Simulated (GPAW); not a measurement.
## TiAg (P4/mmm): the Ag L₃ absorption edge

Aim: the near-edge shape at the Ag L₃ edge of TiAg (P4/mmm), and what the core hole does to it.

Program: GPAW 26.7.0. Level of theory: X-ray absorption from dipole matrix elements to empty bands, plane-wave PAW PBE. Results are calculated unless marked as measured.

### Step 1. The structure

It takes space group P4/mmm (No. 123, tetragonal). Conventional cell: a = 2.902 Å, b = 2.902 Å, c = 4.077 Å, α = 90.00°, β = 90.00°, γ = 90.00°. Nearest to Ag lie 8 Ti at 2.89 Å and 4 Ag at 2.90 Å. Nearest to Ti lie 8 Ag at 2.89 Å and 4 Ti at 2.90 Å. Farther neighbours are not listed.

Coordinates:

```xyz
2
Lattice="2.9020 0.0000 0.0000 0.0000 2.9020 0.0000 0.0000 0.0000 4.0770" Properties=species:S:1:pos:R:3 pbc="T T T"
Ag    0.0000    0.0000    0.0000
Ti    1.4510    1.4510    2.0385
```

### Step 2. Ground state of the crystal

A plain self-consistent run shows whether there is a gap, which decides the set-up of the core-hole run.

The input, scf.py:

```python
import numpy as np
from ase import Atoms
from ase.parallel import parprint, paropen
from gpaw import GPAW, PW, FermiDirac, Mixer, MixerDif, setup_paths
from gpaw.test import gen
setup_paths.insert(0, '.')
gen('Ag', name='nch2p', xcname='PBE', corehole=(2, 1, 0), write_xml=True)
from gpaw.mpi import world
world.barrier()

atoms = Atoms('AgTi',
    cell=[[2.902, 0, 0],
     [0, 2.902, 0],
     [0, 0, 4.077]],
    scaled_positions=[[0, 0, 0],
     [0.5, 0.5, 0.5]],
    pbc=True)
atoms.calc = calc = GPAW(legacy_gpaw=True, mode=PW(430, force_complex_dtype=True), xc='PBE', setups={0: 'nch2p'},
    kpts={'size': (9, 9, 6), 'gamma': True}, occupations=FermiDirac(0.05),
    charge=0, mixer=Mixer(0.1, 5, 50), maxiter=150,
    convergence={'density': 0.0001, 'eigenstates': 1e-6}, txt='scf.txt')
energy = atoms.get_potential_energy() + calc.get_reference_energy()
ef = calc.get_fermi_level()
out = dict(energy=energy, fermi=ef, forces=atoms.get_forces().tolist())
parprint(f'all-electron energy {energy:.4f} eV, Fermi level {ef:.4f} eV')
ev = np.array([[calc.get_eigenvalues(k, s) for k in range(len(calc.get_ibz_k_points()))] for s in range(calc.get_number_of_spins())])
out['homo'], out['lumo'], out['counts'] = ev[ev < ef].max(), ev[ev > ef].min(), sorted(set((ev < ef).sum((0, 2)).tolist()))
out['filled'] = (ev[:, 0] < ef).sum(1).tolist()
import json
with paropen('out.json', 'w') as f:
    json.dump(out, f)
```

Command:

```
$ OMP_NUM_THREADS=1 mpirun -n 4 gpaw python scf.py
```

Numbers of over 12 decimals in the logs are rounded to 6 here.

Log:

```text
Input parameters:
  convergence: {density: 0.0001,
                eigenstates: 1e-06}
  kpts: {gamma: True,
         size: (9, 9, 6)}
  maxiter: 150
  mixer: {backend: pulay,
          beta: 0.1,
          method: separate,
          nmaxold: 5,
          weight: 50}
  mode: {ecut: 430.0,
         force_complex_dtype: True,
         name: pw}
  occupations: {fixmagmom: False,
                name: fermi-dirac,
                width: 0.05}
  setups: {0: nch2p}
  xc: PBE

Initialize ...

[... PAW data sets ...]

Reference energy: -167821.841933  # eV

Spin-paired calculation

[... convergence settings ...]
Symmetries present (total): 16
  [... symmetry matrices ...]

486 k-points: 9 x 9 x 6 Monkhorst-Pack grid + [0.000000,0.000000,1/12]
60 k-points in the irreducible part of the Brillouin zone
       k-points in crystal coordinates                weights
   0:     0.00000000    0.00000000    0.00000000          1/486
   1:     0.00000000    0.00000000    0.16666667          2/486
   2:     0.00000000    0.00000000    0.33333333          2/486
   3:     0.00000000    0.00000000    0.50000000          1/486
   4:     0.11111111    0.00000000    0.00000000          4/486
   5:     0.11111111    0.00000000    0.16666667          8/486
   6:     0.11111111    0.00000000    0.33333333          8/486
   7:     0.11111111    0.00000000    0.50000000          4/486
   8:     0.11111111    0.11111111    0.00000000          4/486
   9:     0.11111111    0.11111111    0.16666667          8/486
          ...
  59:     0.44444444    0.44444444    0.50000000          4/486

Wave functions: Plane wave expansion
  Cutoff energy: 430.000 eV
  Number of coefficients (min, max): 673, 710
  Pulay-stress correction: 0.000000 eV/Ang^3 (de/decut=0.000000)
  Using FFTW library
  Wavefunction extrapolation:
    Improved wavefunction reuse through dual PAW basis

Occupation numbers: Fermi-Dirac:
  width: 0.0500  # eV

Eigensolver
   Davidson(niter=2)

Densities:
  Coarse grid: 14*14*20 grid
  Fine grid: 28*28*40 grid
  Total Charge: 0.000000

Density mixing:
  Method: separate
  Backend: pulay
  Linear mixing parameter: 0.1
  old densities: 5
  Width of damping distribution: 1.1
  Damping of long wavelength oscillations: 50

[... Hamiltonian set-up ...]
Number of atoms: 2
Number of atomic orbitals: 25
Number of bands in calculation: 22
Number of valence electrons: 29
Bands to converge: occupied

... initialized

Initializing position-dependent things.

Density initialized from atomic densities
Creating initial wave functions:
  22 bands from LCAO basis set

Positions:
   0 Ag     0.000000    0.000000    0.000000    ( 0.0000,  0.0000,  0.0000)
   1 Ti     1.451000    1.451000    2.038500    ( 0.0000,  0.0000,  0.0000)

Unit cell:
           periodic     x           y           z      points  spacing
  1. axis:    yes    2.902000    0.000000    0.000000    14     0.2073
  2. axis:    yes    0.000000    2.902000    0.000000    14     0.2073
  3. axis:    yes    0.000000    0.000000    4.077000    20     0.2039

  Lengths:   2.902000   2.902000   4.077000
  Angles:   90.000000  90.000000  90.000000

Effective grid spacing dv^(1/3) = 0.2061

iter:   1   -10.995848
iter:   2    -9.759348   -1.49  -1.29
iter:   3    -9.399863   -2.06  -1.46
iter:   4    -9.318127   -2.24  -1.69
iter:   5    -9.319255   -3.07  -2.01
iter:   6    -9.308229c  -3.10  -2.05
iter:   7    -9.304858c  -4.34  -2.70
iter:   8    -9.302761c  -3.87  -2.75
iter:   9    -9.302283c  -4.35  -3.15
iter:  10    -9.302213c  -5.10  -3.26
iter:  11    -9.302216c  -6.19c -3.72
iter:  12    -9.302214c  -6.50c -3.77
iter:  13    -9.302218c  -6.80c -3.89
iter:  14    -9.302214c  -7.26c -4.12c

Converged after 14 iterations.

Dipole moment: (-0.000000, -0.000000, 0.000000) |e|*Ang

Energy contributions relative to reference atoms: (reference = -167821.841933)

Kinetic:         -1.266605
Potential:       -0.709498
External:        +0.000000
XC:              -7.590867
Entropy (-ST):   -0.023798
Local:           +0.276654
SIC:             +0.000000
--------------------------
Free energy:     -9.314113
Extrapolated:    -9.302214

Showing only first 2 kpts
 Kpt  Band  Eigenvalues  Occupancy
  0    12      4.76810    2.00000
  0    13      8.09715    1.99992
  0    14      8.52534    1.66049
  0    15     10.60695    0.00000

  1    12      4.77286    2.00000
  1    13      7.93054    2.00000
  1    14      8.02413    1.99998
  1    15     10.05024    0.00000

Fermi level: 8.60471

No gap
No difference between direct/indirect transitions

Forces in eV/Ang:
  0 Ag    0.00000    0.00000    0.00000
  1 Ti    0.00000    0.00000    0.00000
Scalar-relativistic atomic PBE calculation for Ag (Silver, Z=47)
Core hole in 2p state (2p occupation: 6.0)
750 radial gridpoints.
|------------------------------------------------|
|------------------------------------------------|
[... the atom generator's iteration count ...]

Energy contributions:
-------------------------
Kinetic:    +5516.585428
XC:          -149.054870
Potential: -10681.402756
-------------------------
Total:      -5313.872198

state      eigenvalue         ekin         rmax
-----------------------------------------------
1s^2.0 :  -929.931437  1181.756001        0.020
2s^2.0 :  -136.960318   243.408715        0.114
2p^6.0 :  -122.941722   232.206907        0.091
3s^2.0 :   -25.108716    67.610154        0.333
3p^6.0 :   -20.489345    62.715017        0.326
3d^10.0:   -13.174509    56.521016        0.274
4s^2.0 :    -3.489907    16.935971        0.823
4p^6.0 :    -2.152673    14.016611        0.877
4d^10.0:    -0.273619     7.693381        1.036
5s^1.0 :    -0.161719     1.388560        2.503
5p^0.0 :    -0.027117     0.431615        3.860
-----------------------------------------------
(units: Bohr and Hartree)

Generating PAW setup
Kinetic energy of the core from tauc = 5489.147069118355
Cutoffs:
rc(s)=2.430
rc(p)=2.510
rc(d)=2.230
rc(vbar)=2.460
rc(comp)=2.370
rc(nct)=2.510

Kinetic energy of the core states: 5354.163393
Charge: 0.0
Core electrons: 30.0
Valence electrons: 17.0
Pseudo-core charge: 0.068819
Shape function alpha=1.780
Pseudo-electron charge 6.150560
state    eigenvalue         norm
--------------------------------
5s(1) :    -0.161719     1.050490
*s    :     0.838281
4p(6) :    -2.152673     0.097467
5p(0) :    -0.027117     1.000444
4d(10):    -0.273619     0.444645
*d    :     0.726381
--------------------------------

Diagonalizing with gridspacing h=0.050

state   all-electron     PAW
-------------------------------
5s:      -0.161719    -0.161848
4p:      -2.152673    -2.153187
4d:      -0.273619    -0.274436
*f:                    0.069174
-------------------------------
all-electron energy -167831.1441 eV, Fermi level 8.6047 eV
```

Wall time 7.6 s (4 MPI ranks of Intel Xeon Platinum 8488C (Sapphire Rapids), shared host); peak memory 0.17 GiB.

The mesh shows no gap, so the system is treated as a metal and the core electron is put at the Fermi level (neutral cell).

### Step 3. Spectrum without a core hole, Ag atom 1

This cheap baseline ignores the attraction of the hole: it shows the absorber's empty states as they are in the ground state. The data set with a hole of occupation 0 only carries the core orbital.

The absorber has 8 Ti at 2.89 Å and 4 Ag at 2.90 Å (cuboctahedral, site symmetry 4/mmm).

The input, xas.py:

```python
import numpy as np
from ase import Atoms
from ase.parallel import parprint, paropen
from gpaw import GPAW, PW, FermiDirac, Mixer, MixerDif, setup_paths
from gpaw.test import gen
setup_paths.insert(0, '.')
gen('Ag', name='nch2p', xcname='PBE', corehole=(2, 1, 0), write_xml=True)
from gpaw.mpi import world
world.barrier()

atoms = Atoms('AgTi',
    cell=[[2.902, 0, 0],
     [0, 2.902, 0],
     [0, 0, 4.077]],
    scaled_positions=[[0, 0, 0],
     [0.5, 0.5, 0.5]],
    pbc=True)
atoms.calc = calc = GPAW(legacy_gpaw=True, mode=PW(430, force_complex_dtype=True), xc='PBE', setups={0: 'nch2p'},
    kpts={'size': (12, 12, 8), 'gamma': True}, occupations=FermiDirac(0.1),
    charge=0, mixer=Mixer(0.1, 5, 50), maxiter=150,
    convergence={'density': 0.0001, 'eigenstates': 1e-6}, txt='scf.txt')
energy = atoms.get_potential_energy() + calc.get_reference_energy()
ef = calc.get_fermi_level()
out = dict(energy=energy, fermi=ef, forces=atoms.get_forces().tolist())
parprint(f'all-electron energy {energy:.4f} eV, Fermi level {ef:.4f} eV')
ev = np.array([[calc.get_eigenvalues(k, s) for k in range(len(calc.get_ibz_k_points()))] for s in range(calc.get_number_of_spins())])
out['homo'], out['lumo'], out['counts'] = ev[ev < ef].max(), ev[ev > ef].min(), sorted(set((ev < ef).sum((0, 2)).tolist()))
out['filled'] = (ev[:, 0] < ef).sum(1).tolist()

from ase.units import Ha
from gpaw.xas import dipole_matrix_elements
nb = int(calc.get_number_of_electrons() / 2) + 29
top = nb
nscf = calc.fixed_density(kpts={'size': (9, 9, 6), 'gamma': True},
    convergence={'eigenstates': 1.0}, txt='nscf.txt')
nscf.diagonalize_full_hamiltonian(nbands=nb)
cell = atoms.cell.array
ops = [cell.T @ U.T @ np.linalg.inv(cell.T) for U in nscf.wfs.kd.symmetry.op_scc]
E = np.arange(-25, 34, 0.1)
fwhm = np.interp(E, [4, 25], [2.4, 3.5])
Y, X, zero, highest = 0, 0, 1e9, 1e9
for spin in range(nscf.get_number_of_spins()):
    wfs = nscf.wfs
    mine = wfs.bd.get_slice()  # this rank's bands
    A = dipole_matrix_elements(wfs.setups[0])
    eps = np.zeros((wfs.kd.nibzkpts, nb))
    d = np.zeros((3, A.shape[1], wfs.kd.nibzkpts, nb), complex)
    for kpt in wfs.kpt_u:
        if kpt.s == spin and 0 in kpt.P_ani:
            eps[kpt.k, mine] = kpt.eps_n * Ha
            d[:, :, kpt.k, mine] = (kpt.weight * wfs.nspins / 2) ** 0.5 * np.inner(A, kpt.P_ani[0])
    world.sum(eps)
    world.sum(d)
    T = np.einsum('amkn,bmkn->abkn', d, d.conj()).real
    T = sum(np.einsum('ai,ijkn,bj->abkn', R, T, R) for R in ops) / len(ops)
    empty = eps > ef
    zero, highest = min(zero, eps[empty].min()), min(highest, eps[:, top - 1].min())
    lines = [(eps, T, empty)] if spin == 0 else lines + [(eps, T, empty)]
for eps, T, empty in lines:
    f = np.einsum('aakn->akn', T).reshape(3, -1)
    x = eps.ravel() - zero
    w = np.interp(x, E, fwhm) / 2.35482
    g = np.exp(-0.5 * ((E[:, None] - x) / w) ** 2) / (w * (2 * np.pi) ** 0.5)
    Y = Y + (f * empty.ravel()) @ g.T
    X = X + (f * ~empty.ravel()) @ g.T
out.update(E=E.round(2).tolist(), xas=Y.tolist(), xes=X.tolist(), zero=zero, valid=highest - zero, nk=len(eps), nb=nb)
for i in range(0, len(E), 10):
    parprint(f'{E[i]:7.2f}', *(f'{v:10.3e}' for v in Y[:, i]))
import json
with paropen('out.json', 'w') as f:
    json.dump(out, f)
```

Command:

```
$ OMP_NUM_THREADS=1 mpirun -n 4 gpaw python xas.py
```

Log:

```text
Input parameters:
  convergence: {density: 0.0001,
                eigenstates: 1e-06}
  kpts: {gamma: True,
         size: (12, 12, 8)}
  maxiter: 150
  mixer: {backend: pulay,
          beta: 0.1,
          method: separate,
          nmaxold: 5,
          weight: 50}
  mode: {ecut: 430.0,
         force_complex_dtype: True,
         name: pw}
  occupations: {fixmagmom: False,
                name: fermi-dirac,
[...]
*d    :     0.726381
--------------------------------

Diagonalizing with gridspacing h=0.050

state   all-electron     PAW
-------------------------------
5s:      -0.161719    -0.161848
4p:      -2.152673    -2.153187
4d:      -0.273619    -0.274436
*f:                    0.069174
-------------------------------
all-electron energy -167831.1408 eV, Fermi level 8.6487 eV
[...]
32.00  3.579e-06  3.579e-06  3.445e-06
  33.00  3.581e-06  3.581e-06  3.440e-06
[key lines of the parts left out:]
Converged after 14 iterations.
Dipole moment: (-0.000000, -0.000000, -0.000000) |e|*Ang
Free energy:     -9.348237
Fermi level: 8.64871
```

Elapsed: 21 s, on 4 MPI ranks; peak memory 0.25 GiB.

The Ag L₃ spectrum, Ag atom 1, no core hole (energy from the lowest empty level; intensity scaled to a mean of 1 over the first 20 eV; polarised curves are means over the symmetry-equivalent atoms):

```tsv
E (eV)	isotropic	ε ⊥ c	ε ∥ c
-2.00	0.05	0.04	0.05
-1.25	0.21	0.20	0.22
-0.50	0.56	0.54	0.61
0.25	1.03	1.00	1.11
1.00	1.38	1.33	1.48
1.75	1.44	1.39	1.55
2.50	1.22	1.17	1.32
3.25	0.89	0.85	0.95
4.00	0.65	0.64	0.66
4.75	0.57	0.59	0.55
5.50	0.62	0.64	0.58
6.25	0.72	0.73	0.70
7.00	0.85	0.83	0.87
7.75	0.97	0.94	1.02
8.50	1.08	1.06	1.12
9.25	1.17	1.16	1.19
10.00	1.21	1.20	1.21
10.75	1.19	1.19	1.20
11.50	1.16	1.16	1.17
12.25	1.12	1.12	1.12
13.00	1.07	1.07	1.07
13.75	1.02	1.02	1.02
14.50	0.96	0.96	0.96
15.25	0.92	0.93	0.90
16.00	0.94	0.95	0.91
16.75	0.99	1.00	0.97
17.50	1.02	1.03	1.01
18.25	1.00	1.00	0.99
19.00	0.91	0.91	0.90
19.75	0.81	0.82	0.80
20.50	0.78	0.79	0.77
21.25	0.86	0.87	0.85
22.00	1.02	1.02	1.01
22.75	1.16	1.17	1.16
23.50	1.24	1.24	1.24
24.25	1.24	1.24	1.25
25.00	1.20	1.19	1.21
25.75	1.12	1.12	1.14
26.50	1.03	1.03	1.04
27.25	0.94	0.94	0.95
28.00	0.87	0.87	0.88
28.75	0.84	0.84	0.85
29.50	0.84	0.84	0.84
30.25	0.86	0.86	0.84
31.00	0.87	0.88	0.86
31.75	0.89	0.90	0.87
```

Main maxima below 30 eV (height): 1.6 eV (1.46), 10.0 eV (1.21), 17.6 eV (1.02) and 23.8 eV (1.25). At an L edge the dipole rule selects empty d and s states; the absorber's d shell is nominally full, so the onset shows only d character mixed into the empty bands.

The same matrix elements for filled bands give the Ag L₃ emission of Ag atom 1 (ground-state approximation; energy from the lowest empty level, largest value 1):

```tsv
E (eV)	emission
-24.00	0.00
-23.25	0.00
-22.50	0.00
-21.75	0.00
-21.00	0.00
-20.25	0.00
-19.50	0.00
-18.75	0.00
-18.00	0.00
-17.25	0.00
-16.50	0.00
-15.75	0.00
-15.00	0.00
-14.25	0.00
-13.50	0.00
-12.75	0.00
-12.00	0.00
-11.25	0.00
-10.50	0.00
-9.75	0.00
-9.00	0.00
-8.25	0.02
-7.50	0.11
-6.75	0.35
-6.00	0.71
-5.25	0.98
-4.50	0.91
-3.75	0.58
-3.00	0.27
-2.25	0.11
-1.50	0.07
-0.75	0.06
0.00	0.04
0.75	0.02
1.50	0.01
2.25	0.00
3.00	0.00
```

Emission maxima: -5.0 eV (1.00).

### Step 4. Reference energy of the supercell

The photon energy needs a difference of total energies, so the cell and mesh of the coming hole run are first run without a hole.

scf.py, as its differences from that of step 2:

```diff
@@ -10,11 +10,17 @@
 
-atoms = Atoms('AgTi',
-    cell=[[2.902, 0, 0],
-     [0, 2.902, 0],
-     [0, 0, 4.077]],
+atoms = Atoms('Ag4Ti4',
+    cell=[[2.902, 2.902, 4.077],
+     [-2.902, 2.902, -4.077],
+     [-2.902, 2.902, 4.077]],
     scaled_positions=[[0, 0, 0],
-     [0.5, 0.5, 0.5]],
+     [0.5, 0.5, 0],
+     [0, 0.5, 0.5],
+     [0.5, 0, 0.5],
+     [0.5, 0, 0],
+     [0, 0.5, 0],
+     [0.5, 0.5, 0.5],
+     [0, 0, 0.5]],
     pbc=True)
 atoms.calc = calc = GPAW(legacy_gpaw=True, mode=PW(430, force_complex_dtype=True), xc='PBE', setups={0: 'nch2p'},
-    kpts={'size': (9, 9, 6), 'gamma': True}, occupations=FermiDirac(0.05),
+    kpts={'size': (6, 6, 6), 'gamma': True}, occupations=FermiDirac(0.1),
     charge=0, mixer=Mixer(0.1, 5, 50), maxiter=150,
```

Command:

```
$ OMP_NUM_THREADS=1 mpirun -n 4 gpaw python scf.py
```

Log:

```text
Input parameters:
  convergence: {density: 0.0001,
                eigenstates: 1e-06}
  kpts: {gamma: True,
         size: (6, 6, 6)}
  maxiter: 150
  mixer: {backend: pulay,
          beta: 0.1,
          method: separate,
          nmaxold: 5,
          weight: 50}
  mode: {ecut: 430.0,
         force_complex_dtype: True,
         name: pw}
  occupations: {fixmagmom: False,
                name: fermi-dirac,
[...]
*s    :     0.838281
4p(6) :    -2.152673     0.097467
5p(0) :    -0.027117     1.000444
4d(10):    -0.273619     0.444645
*d    :     0.726381
--------------------------------

Diagonalizing with gridspacing h=0.050

state   all-electron     PAW
-------------------------------
5s:      -0.161719    -0.161848
4p:      -2.152673    -2.153187
4d:      -0.273619    -0.274436
*f:                    0.069174
-------------------------------
all-electron energy -671324.5598 eV, Fermi level 8.6500 eV
[key lines of the parts left out:]
Converged after 15 iterations.
Dipole moment: (-0.000000, -0.000000, -0.000000) |e|*Ang
Free energy:    -37.394694
Fermi level: 8.65003
```

Elapsed: 42 s, on 4 MPI ranks; peak memory 0.27 GiB.

Reference energy: -671324.560 eV with the cores included.

(Part 1 of 2 ends here.)

[Banner, clock and machine lines of the logs are left out without a mark of their own.]

[Logs are printed without paths, hosts, clocks, repeated set-up lines and the standing remarks that a program may print on its own settings, such as how far it seeks lower states.]

[Hosts, paths, dates, database ids (printed as entryN), source tags and the programs' standing remarks are cut or masked in the printed files.]

[Lists of maxima count a maximum above −3 eV only where it reaches 4 % of the highest in the window and stands out from its surroundings by 2 % of it (1.5 % where it reaches 55 %); shoulders and weaker maxima are passed over, and of the rest the first, up to two pre-edge ones and the few strongest are named.]
